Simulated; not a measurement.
**MgH2 (P4_2/mnm): converging the G0W0 gap**

Wanted: a G0W0 gap for MgH2 (P4_2/mnm) that is converged in bands and cutoff, or an estimate of the limit.

Program: an electronic-structure code. Level of theory: G0W0 on PBE, plane waves, PAW. Results are calculated unless marked as measured.

## 1. Set-up

The structure is tetragonal, space group P4_2/mnm (No. 136). The conventional cell has a = 4.517 Å, b = 4.517 Å, c = 3.021 Å, α = 90.00°, β = 90.00°, γ = 90.00°. Mg has 6 H at 1.95 Å nearest. H has 3 Mg at 1.95 Å nearest. Farther neighbours are not listed.

The cell and positions come from the Crystallography Open Database and are kept as given unless a step says otherwise. The default PAW set here is soft_2. Its files were made with PBE.

## 2. 65 empty bands, screening to 60 eV

G0W0 replaces the xc potential by the self-energy, built once from these orbitals. Only a window of levels is corrected, while the sums run over the empty bands that the input names.

Contents of input.yaml:

```yaml
crystal:
  lattice:
    - [4.5168, 0.0, 0.0]
    - [0.0, 4.5168, 0.0]
    - [0.0, 0.0, 3.0205]
  atoms:
    - { symbol: Mg, position: [0.0, 0.0, 0.0] }
    - { symbol: Mg, position: [0.5, 0.5, 0.5] }
    - { symbol: H, position: [0.306, 0.306, 0.0] }
    - { symbol: H, position: [0.194, 0.806, 0.5] }
    - { symbol: H, position: [0.694, 0.694, 0.0] }
    - { symbol: H, position: [0.806, 0.194, 0.5] }
kpoints:
  mp_grid: { grid: [4, 4, 6] }
hamiltonian:
  xc: pbe
scf:
  occupations: { method: fixed }
gw:
  n_empty_bands: 65
  ecut_chi: 60
  qp_bands: [v2, c2]
  qp_kpoints: band_edges
  screening: { model: contour_deformation }
```

Launch:

```
$ dft run input.yaml --threads 3 --pin off --max-ram 92160MiB --backend cuda --events-out ev --progress --plain --runs-dir out --devices 1 --max-vram 13GiB  # rebuilt from the run's record
```

Numbers of over 12 decimals in the logs are rounded to 6 here.

The program printed:

```text
GPUs: using 1 of 1 available (devices: 1).
Engine: dft, x86_64-unknown-linux-gnu
Pseudopotentials: kind: paw
Pseudopotential: Mg, paw, valence charge 10, recommended cutoff 420 eV (normal), Mg.paw
Pseudopotential: H, paw, valence charge 1, recommended cutoff 420 eV (normal), H.paw
Functional definition: PBE
  parameter kappa = 0.804
  parameter beta = 0.066725
  exchange = pbe_x(kappa = kappa, mu = beta*pi^2/3)
  correlation = pbe_c(beta = beta)
device memory: the entry about to start is reckoned to put 0.6 GiB on a device that reports 45.4 GiB free (of which the cap on the GPU budget leaves the run 13.0 GiB)
GPU FFT provider: cuFFT
GPU libraries: cuBLAS 13.8.2, cuFFT 12.4.0, cuSOLVER 12.3.4
Crystal: 6 atoms, lattice volume = 61.623 Å³
Basis set: ecut = 420 eV, 1195 PW (Γ)
Bands: 18, of which v1, the nominal top of the filled ones, is band 12 counted from 1 (11 counted from 0)
Symmetry: 16 space group operations
Space group: P42/mnm (ITA 136), of the structure as read, at distance tolerance 3.9e-5 Å
k-points: 24 of 96
Non-local potential: Mg, projectors of the file, l = 0: 3, l = 1: 2, l = 2: 1
Non-local potential: H, projectors of the file, l = 0: 2, l = 1: 1
PAW form: soft (Blöchl's): semilocal exchange-correlation on the pseudo side does not see the compensation charge
PAW one-centre angular grid: Mg, 110 points (default); XC on 64 Gauss nodes
PAW one-centre angular grid: H, 110 points (default); XC on 64 Gauss nodes
Initial density: superposition of atomic densities (neutral atoms: chi_scale 0, normalization atom), corrected by the library's trained network
Initial wavefunctions: pseudopotential atomic-orbital guess
GPU buffer pool allocated for 24576 grid points (all kernels)
GPU transforms: local potential and band sums: pruned to the plane-wave sphere, on 32×32×24
Functional: x = pbe(κ = 0.804, μ = 0.219515), c = pbe(β = 0.066725)
SCF iter   1: F=—  HF=-3912.183994 eV  |F-HF|=—  |Δ(HF+E_count)|=         —  Δρ=4.80e-4  dr2=6.55e-5  ethr=1.77e-3  ⟨swp⟩=4.0  Hψ=1911  notcnv=0  defer=81
preconditioner: auto → none  [insulator: Δε(μ)=3.904 eV  Ē_g=10.048 eV  n_scr=10 (ndim 8)  ℏωp=13.4 eV  f_vac=0.000  ε∞_Penn≈2.8]
SCF iter   2: F=—  HF=-3912.183805 eV  |F-HF|=—  |Δ(HF+E_count)|=   1.89e-4  Δρ=2.30e-4  dr2=1.02e-5  ethr=2.73e-7  ⟨swp⟩=2.0  Hψ=964  notcnv=0  defer=96
SCF iter   3: F=—  HF=-3912.183842 eV  |F-HF|=—  |Δ(HF+E_count)|=   3.66e-5  Δρ=1.05e-4  dr2=1.99e-6  ethr=4.24e-8  ⟨swp⟩=2.0  Hψ=683  notcnv=0  defer=96
iter 4 did not close the SCF: its close was put off for the readings that it lacked (scf_convergence_deferred on its scf_iter line)
SCF iter   4: F=-3912.183862 eV  HF=-3912.183862 eV  |F-HF|=9.83e-8  |Δ(HF+E_count)|=   2.00e-5  Δρ=1.93e-5  dr2=7.97e-8  ethr=8.29e-9  ⟨swp⟩=2.0  Hψ=696  notcnv=0  defer=96
iter 5 did not close the SCF: its close was put off for the readings that it lacked (scf_convergence_deferred on its scf_iter line)
SCF iter   5: F=-3912.183862 eV  HF=-3912.183862 eV  |F-HF|=2.27e-11  |Δ(HF+E_count)|=   1.56e-7  Δρ=1.51e-6  dr2=6.73e-10  ethr=3.32e-10  ⟨swp⟩=2.0  Hψ=696  notcnv=0  defer=96
SCF iter   6: F=-3912.183862 eV  HF=-3912.183862 eV  |F-HF|=8.23e-11  |Δ(HF+E_count)|=  3.90e-10  Δρ=4.60e-7  dr2=4.49e-11  ethr=2.81e-12  ⟨swp⟩=5.0  Hψ=1848  notcnv=0
SCF 1 converged in 6 iterations: F = -3912.183862 eV  dr2 = 4.49e-11
  greatest PAW one-centre occupation: 1.000 electrons in one spin orbital (limit 2), on the Mg atom at site 1 (counted from 0), in its partial waves of l = 0
device memory: the entry about to start is reckoned to put 0.7 GiB on a device that reports 45.3 GiB free (of which the cap on the GPU budget leaves the run 13.0 GiB)
NSCF: frozen V_eff on 24 k-points, pencils in batches of 32, up to order 72
the band table was solved once the SCF had ended and its energy, with any forces and stress, was formed, with the checks that follow a solve (2130 applications of the Hamiltonian). They found nothing against the state; the energy, forces and stress were not computed again (output.eigenvalues in the input reference)
device memory: the entry about to start is reckoned to put 1.7 GiB on a device that reports 45.4 GiB free (of which the cap on the GPU budget leaves the run 13.0 GiB)
NSCF: frozen V_eff on 24 k-points, pencils in batches of 32, up to order 328
G₀W₀ screening: q 1/24
[... further progress lines ...]
SCF converged after 6 iterations
Free energy (F): -3912.183862 eV
Harris-Foulkes:  -3912.183862 eV  (|F-HF|=8.23e-11)
Internal energy: -3912.183862 eV  (E = F + TS)
E sigma→0 (E₀):  -3912.183862 eV
Fermi energy:    1.741094 eV
--- Per-component energies (eV) ---
  E_band       = -753.004111
  E_kinetic    = 207.821253
  E_local      = -3454.356788  (includes V_loc(G=0)·N_el)
  E_nonlocal   = 195.967587
  E_hartree    = 1239.212938
  E_xc         = -95.017744
  E_vxc        = -122.628361  (∫ρ·V_xc dr)
  E_paw        = -586.670771  (= ΣΔE_a)
  E_vpaw       = -58.228039  (= ΣTr[D̂ρ^β])
  E_aug_tail   = -0.005291  (compensation charges beyond the density's cutoff)
  E_ewald      = -1419.135044
  E_smearing   = -0.000000  (= −TS)
  E_closure    = -0.000000  (closes the sum)
  Σ components = -3912.183862   (vs F -3912.183862, Δ=0.00e0)
--- Band table (eV; the first three rows and the last of 24) ---
  k-point 0: bands = [... 8 lower, -4.6184, 0.3701, 0.3701, 1.3015, 6.5359, 6.8850, 10.9142, 10.9142, ... 2 higher]
  k-point 1: bands = [... 8 lower, -4.2046, 0.6382, 0.6382, 1.2816, 6.9917, 6.9939, 9.9755, 11.0956, ... 2 higher]
  k-point 2: bands = [... 8 lower, -3.0080, 0.5701, 1.2943, 1.2943, 6.9063, 8.3585, 9.6414, 9.7365, ... 2 higher]
  k-point 23: bands = [... 8 lower, -0.0990, -0.0990, 0.8681, 0.8681, 5.6488, 5.6488, 5.9762, 5.9762, ... 2 higher]
--- G₀W₀: contour deformation, 6 samples at zero and on the imaginary axis and 1 off it, 96 q-points, 65 empty bands' worth ---
  eigenvalues of the whole cell's RPA ε∞ on this k-mesh (on a slab, of 1 + 4πα/V) = 3.6510, 3.6510, 3.6674; static W/v taken at q = 0 is 0.273489
  bands read: the sum over 77 bands ends inside a degenerate multiplet in 15 slots, whose members it reads at an even weight; the widest, k=1: bands 77 to 78 (counted from 1) at 1/2 each
  gw.qp_kpoints: band_edges: 17 of 24 stored k-points solved, in 1 pass; an edge of the gap read off the rows below is read off those points alone
    valence top: of the k-points left out ik 18 came nearest to being solved in a further pass, in band 12 (counted from 1, as in the quasiparticle table): it holds the edge there only if its correction is more favourable than any solved in that band by at least 0.741 eV; those differ by 0.167 eV
    conduction bottom: of the k-points left out ik 18 came nearest to being solved in a further pass, in band 13 (counted from 1, as in the quasiparticle table): it holds the edge there only if its correction is more favourable than any solved in that band by at least 0.664 eV; those differ by 0.470 eV
    ik  band        ε_KS         Σx   Σc(E_QP)       V_xc       Z   E_QP_lin       E_QP  E_QP is
     0    11      0.3701   -15.4083     2.9173   -11.2501  0.7559    -0.8996    -0.8709  root
     0    12      1.3015   -15.0589     2.4282   -11.5994  0.7687     0.2542     0.2702  root
     0    13      6.5359    -2.9013    -3.4682    -6.8195  0.8187     6.9881     6.9859  root
     0    14      6.8850    -5.9769    -3.4413   -10.2551  0.8039     7.7298     7.7219  root
     1    11      0.6382   -15.3542     2.8237   -11.3149  0.7595    -0.6034    -0.5773  root
     1    12      1.2816   -15.2431     2.5130   -11.6644  0.7677     0.1987     0.2160  root
     1    13      6.9917    -2.8152    -3.5424    -6.8209  0.8166     7.4574     7.4550  root
     1    14      6.9939    -5.9488    -3.5684   -10.3980  0.8050     7.8837     7.8747  root
     2    11      1.2943   -15.3130     2.6265   -11.5387  0.7670     0.1261     0.1466  root
     2    12      1.2943   -15.3130     2.6265   -11.5387  0.7670     0.1261     0.1466  root
     2    13      6.9063    -5.5586    -3.7641   -10.2086  0.8078     7.8016     7.7923  root
     2    14      8.3585    -2.5692    -3.7646    -6.8254  0.8083     8.8533     8.8501  root
     3    11      1.7215   -15.4027     2.5416   -11.7578  0.7708     0.6007     0.6183  root
     3    12      1.7215   -15.4027     2.5416   -11.7578  0.7708     0.6007     0.6183  root
     3    13      8.0419    -5.6102    -3.9286   -10.4588  0.7968     8.9741     8.9619  root
     3    14      8.0419    -5.6102    -3.9286   -10.4588  0.7968     8.9741     8.9619  root
     4    11      0.6370   -15.3598     2.8287   -11.3127  0.7595    -0.6076    -0.5814  root
     4    12      1.7411   -15.2722     2.4859   -11.7042  0.7716     0.6422     0.6590  root
     4    13      6.5380    -4.5844    -3.5016    -8.7598  0.8120     7.2168     7.2118  root
     4    14      8.2573    -3.9552    -3.7434    -8.3745  0.8022     8.9395     8.9332  root
     5    11      0.8745   -15.3318     2.7520   -11.3856  0.7624    -0.3436    -0.3197  root
     5    12      1.7230   -15.3244     2.5106   -11.7244  0.7713     0.6165     0.6336  root
     5    13      6.9621    -4.5316    -3.6006    -8.8337  0.8098     7.6694     7.6637  root
     5    14      8.5726    -4.1782    -3.7835    -8.6816  0.7993     9.2999     9.2925  root
[...]
19    11      0.8146   -14.8855     2.6655   -11.0589  0.7631    -0.3690    -0.3465  root
    19    12      0.8146   -14.8855     2.6655   -11.0589  0.7631    -0.3690    -0.3465  root
    19    13      6.0252    -4.8178    -3.4670    -8.9607  0.8104     6.7061     6.7011  root
    19    14      6.0252    -4.8178    -3.4670    -8.9607  0.8104     6.7061     6.7011  root
    23    11      0.8681   -15.0523     2.7393   -11.1148  0.7632    -0.3542    -0.3301  root
    23    12      0.8681   -15.0523     2.7393   -11.1148  0.7632    -0.3542    -0.3301  root
    23    13      5.6488    -5.2771    -3.4972    -9.5227  0.8119     6.4031     6.3972  root
    23    14      5.6488    -5.2771    -3.4972    -9.5227  0.8119     6.4031     6.3972  root
```

Wall time 13 s (1 × NVIDIA H100 80GB HBM3 (shared by 6 runs) with 3 threads of AMD EPYC 7R13 (Zen 3), shared host); peak memory 1 GiB; 17 s of CPU time.

Numbers from this step:

- bands summed: 77
- RPA ε∞ on this mesh (eigenvalues): 3.651, 3.651, 3.667
- plane waves in the screening matrix: 67
- q-points in the mesh: 96
- G0W0 gap on the mesh: 5.738 eV
- k of the valence top: 0, 0.25, 0
- k of the conduction bottom: -0.5, -0.5, -0.5
- starting gap on the mesh: 3.908 eV
- Z at the valence top: 0.7716
- Z at the conduction bottom: 0.8119
- least direct G0W0 gap on the computed points: 6.549 eV

The gap on the mesh goes from 3.91 eV to 5.74 eV, a correction of +1.83 eV. Between the two edge states, bare exchange in place of the xc potential would open the gap by 7.81 eV, and correlation takes back 5.98 eV.

## 3. 183 empty bands, screening to 120 eV

Another rung: the empty bands reach about as high as the screening cutoff, so the two stay in balance.

Changes to input.yaml since step 2:

```diff
@@ -19,4 +19,4 @@
 gw:
-  n_empty_bands: 65
-  ecut_chi: 60
+  n_empty_bands: 183
+  ecut_chi: 120
   qp_bands: [v2, c2]
```

The program printed:

```text
GPUs: using 1 of 1 available (devices: 1).
[...]
GPU FFT provider: cuFFT
GPU libraries: cuBLAS 13.8.2, cuFFT 12.4.0, cuSOLVER 12.3.4
Crystal: 6 atoms, lattice volume = 61.623 Å³
Basis set: ecut = 420 eV, 1195 PW (Γ)
Bands: 18, of which v1, the nominal top of the filled ones, is band 12 counted from 1 (11 counted from 0)
Symmetry: 16 space group operations
[...]
k-points: 24 of 96
[...]
GPU buffer pool allocated for 24576 grid points (all kernels)
[...]
SCF iter   1: F=—  HF=-3912.183994 eV  |F-HF|=—  |Δ(HF+E_count)|=         —  Δρ=4.80e-4  dr2=6.55e-5  ethr=1.77e-3  ⟨swp⟩=4.0  Hψ=1911  notcnv=0  defer=81
[...]
SCF iter   6: F=-3912.183862 eV  HF=-3912.183862 eV  |F-HF|=8.23e-11  |Δ(HF+E_count)|=  3.90e-10  Δρ=4.60e-7  dr2=4.49e-11  ethr=2.81e-12  ⟨swp⟩=5.0  Hψ=1848  notcnv=0
SCF 1 converged in 6 iterations: F = -3912.183862 eV  dr2 = 4.49e-11
[...]
NSCF: frozen V_eff on 24 k-points, pencils in batches of 32, up to order 72
[...]
NSCF: frozen V_eff on 24 k-points
G₀W₀ screening: q 1/24
[... further progress lines ...]
SCF converged after 6 iterations
Free energy (F): -3912.183862 eV
[...]
Internal energy: -3912.183862 eV  (E = F + TS)
E sigma→0 (E₀):  -3912.183862 eV
Fermi energy:    1.741094 eV
[...]
--- Band table (eV; the first three rows and the last of 24) ---
  k-point 0: bands = [... 8 lower, -4.6184, 0.3701, 0.3701, 1.3015, 6.5359, 6.8850, 10.9142, 10.9142, ... 2 higher]
  k-point 1: bands = [... 8 lower, -4.2046, 0.6382, 0.6382, 1.2816, 6.9917, 6.9939, 9.9755, 11.0956, ... 2 higher]
  k-point 2: bands = [... 8 lower, -3.0080, 0.5701, 1.2943, 1.2943, 6.9063, 8.3585, 9.6414, 9.7365, ... 2 higher]
  k-point 23: bands = [... 8 lower, -0.0990, -0.0990, 0.8681, 0.8681, 5.6488, 5.6488, 5.9762, 5.9762, ... 2 higher]
[...]
0    11      0.3701   -15.4083     2.6927   -11.2501  0.7524    -1.1366    -1.0955  root
     0    12      1.3015   -15.0589     2.1534   -11.5994  0.7647    -0.0309    -0.0045  root
     0    13      6.5359    -2.9013    -3.5498    -6.8195  0.8189     6.9058     6.9043  root
     0    14      6.8850    -5.9769    -3.6509   -10.2551  0.8022     7.5166     7.5123  root
     1    11      0.6382   -15.3542     2.5884   -11.3149  0.7557    -0.8508    -0.8127  root
     1    12      1.2816   -15.2431     2.2401   -11.6644  0.7636    -0.0851    -0.0570  root
     1    13      6.9917    -2.8152    -3.6256    -6.8209  0.8168     7.3734     7.3718  root
     1    14      6.9939    -5.9488    -3.7640   -10.3980  0.8038     7.6844     7.6791  root
[...]
23    11      0.8681   -15.0523     2.4881   -11.1148  0.7592    -0.6174    -0.5813  root
    23    12      0.8681   -15.0523     2.4881   -11.1148  0.7592    -0.6174    -0.5813  root
    23    13      5.6488    -5.2771    -3.6304    -9.5227  0.8117     6.2680     6.2640  root
    23    14      5.6488    -5.2771    -3.6304    -9.5227  0.8117     6.2680     6.2640  root
```

The job ended after 22 s (1 × NVIDIA H100 80GB HBM3 (shared by 6 runs) with 3 threads; peak memory 1.2 GiB; 38 s of CPU time).

This step gave:

| Item | Value |
| --- | --- |
| bands summed | 195 |
| RPA ε∞ on this mesh (eigenvalues) | 3.655, 3.655, 3.667 |
| plane waves in the screening matrix | 181 |
| q-points in the mesh | 96 |
| G0W0 gap on the mesh | 5.895 eV |
| k of the valence top | 0, 0.25, 0 |
| k of the conduction bottom | -0.5, -0.5, -0.5 |
| starting gap on the mesh | 3.908 eV |
| Z at the valence top | 0.7669 |
| Z at the conduction bottom | 0.8117 |
| least direct G0W0 gap on the computed points | 6.687 eV |

Against the run with 4×4×6 mesh, 65 empty bands, screening to 60 eV, the gap moves by +0.16 eV.

## 4. 395 empty bands, screening to 200 eV

Changes to input.yaml since step 3:

```diff
@@ -19,4 +19,4 @@
 gw:
-  n_empty_bands: 183
-  ecut_chi: 120
+  n_empty_bands: 395
+  ecut_chi: 200.0
   qp_bands: [v2, c2]
```

The program printed:

```text
GPUs: using 1 of 1 available (devices: 1).
[...]
GPU FFT provider: cuFFT
GPU libraries: cuBLAS 13.8.2, cuFFT 12.4.0, cuSOLVER 12.3.4
Crystal: 6 atoms, lattice volume = 61.623 Å³
Basis set: ecut = 420 eV, 1195 PW (Γ)
Bands: 18, of which v1, the nominal top of the filled ones, is band 12 counted from 1 (11 counted from 0)
Symmetry: 16 space group operations
[...]
k-points: 24 of 96
[...]
1    14      6.9939    -5.9488    -3.8143   -10.3980  0.8034     7.6333     7.6288  root
[...]
23    11      0.8681   -15.0523     2.3897   -11.1148  0.7583    -0.7214    -0.6797  root
    23    12      0.8681   -15.0523     2.3897   -11.1148  0.7583    -0.7214    -0.6797  root
    23    13      5.6488    -5.2771    -3.6550    -9.5227  0.8115     6.2430     6.2394  root
    23    14      5.6488    -5.2771    -3.6550    -9.5227  0.8115     6.2430     6.2394  root
[key lines of the parts left out:]
SCF converged after 6 iterations
Free energy (F): -3912.183862 eV
Fermi energy:    1.741094 eV
```

The job ended after 29 s (1 × NVIDIA H100 80GB HBM3 (shared by 6 runs) with 3 threads; peak memory 1.7 GiB).

Numbers from this step:

```yaml
bands_summed: 407
rpa_eps_infinity_on_this_mesh_eigenvalues: 3.655, 3.655, 3.667
plane_waves_in_the_screening_matrix: 391
g0w0_gap_on_the_mesh: 5.986 eV
k_of_the_valence_top: 0, 0.25, 0
k_of_the_conduction_bottom: -0.5, -0.5, -0.5
starting_gap_on_the_mesh: 3.908 eV
least_direct_g0w0_gap_on_the_computed_points: 6.766 eV
```

Against the run with 4×4×6 mesh, 183 empty bands, screening to 120 eV, the gap moves by +0.09 eV.

## 5. Changing the k mesh: 4×4×4 mesh, 183 empty bands, screening to 120 eV

A second mesh at equal bands and cutoff isolates the sampling error. Bands and cutoff differ from the step before, so it is read against an earlier run that matches them.

Changes to input.yaml since step 4:

```diff
@@ -13,3 +13,3 @@
 kpoints:
-  mp_grid: { grid: [4, 4, 6] }
+  mp_grid: { grid: [4, 4, 4] }
 hamiltonian:
@@ -19,4 +19,4 @@
 gw:
-  n_empty_bands: 395
-  ecut_chi: 200.0
+  n_empty_bands: 183
+  ecut_chi: 120
   qp_bands: [v2, c2]
```

The program printed:

```text
GPUs: using 1 of 1 available (devices: 1).
[...]
GPU FFT provider: cuFFT
GPU libraries: cuBLAS 13.8.2, cuFFT 12.4.0, cuSOLVER 12.3.4
Crystal: 6 atoms, lattice volume = 61.623 Å³
Basis set: ecut = 420 eV, 1195 PW (Γ)
Bands: 18, of which v1, the nominal top of the filled ones, is band 12 counted from 1 (11 counted from 0)
Symmetry: 16 space group operations
[...]
k-points: 18 of 64
[...]
2    14      8.0420    -5.6114    -4.1110   -10.4590  0.7954     8.7862     8.7785  root
[...]
17    11      0.8682   -15.0739     2.5090   -11.1147  0.7586    -0.6185    -0.5819  root
    17    12      0.8682   -15.0739     2.5090   -11.1147  0.7586    -0.6185    -0.5819  root
    17    13      5.6489    -5.2612    -3.6474    -9.5228  0.8108     6.2669     6.2630  root
    17    14      5.6489    -5.2612    -3.6474    -9.5228  0.8108     6.2669     6.2630  root
[key lines of the parts left out:]
SCF converged after 6 iterations
Free energy (F): -3912.184572 eV
Fermi energy:    1.741235 eV
```

Elapsed: 13 s, on 1 × NVIDIA H100 80GB HBM3 (shared by 6 runs) with 3 threads; peak memory 1.1 GiB.

Numbers from this step:

```yaml
bands_summed: 195
rpa_eps_infinity_on_this_mesh_eigenvalues: 3.650, 3.655, 3.655
plane_waves_in_the_screening_matrix: 181
g0w0_gap_on_the_mesh: 5.892 eV
k_of_the_valence_top: 0, 0.25, 0
k_of_the_conduction_bottom: -0.5, -0.5, -0.5
starting_gap_on_the_mesh: 3.908 eV
least_direct_g0w0_gap_on_the_computed_points: 6.687 eV
```

Against the run with 4×4×6 mesh, 183 empty bands, screening to 120 eV, the gap moves by −0.003 eV.

[end of part 1 of 2]

[Paths, hosts, dates, memory and timing lines, banners, echoed tables and standing remarks are left out of the program output.]

[Logs are printed without paths, hosts, clocks, repeated set-up lines and the standing remarks that a program may print on its own settings, such as how far it seeks lower states.]

[Runs of the session that timed out or met a known fault of the program may be left out.]

[Cells called generated may have been cut or substituted from an entry of the Crystallography Open Database or the Materials Project.]

[Hosts, paths, dates, database ids (printed as entryN), source tags and the programs' standing remarks are cut or masked in the printed files.]
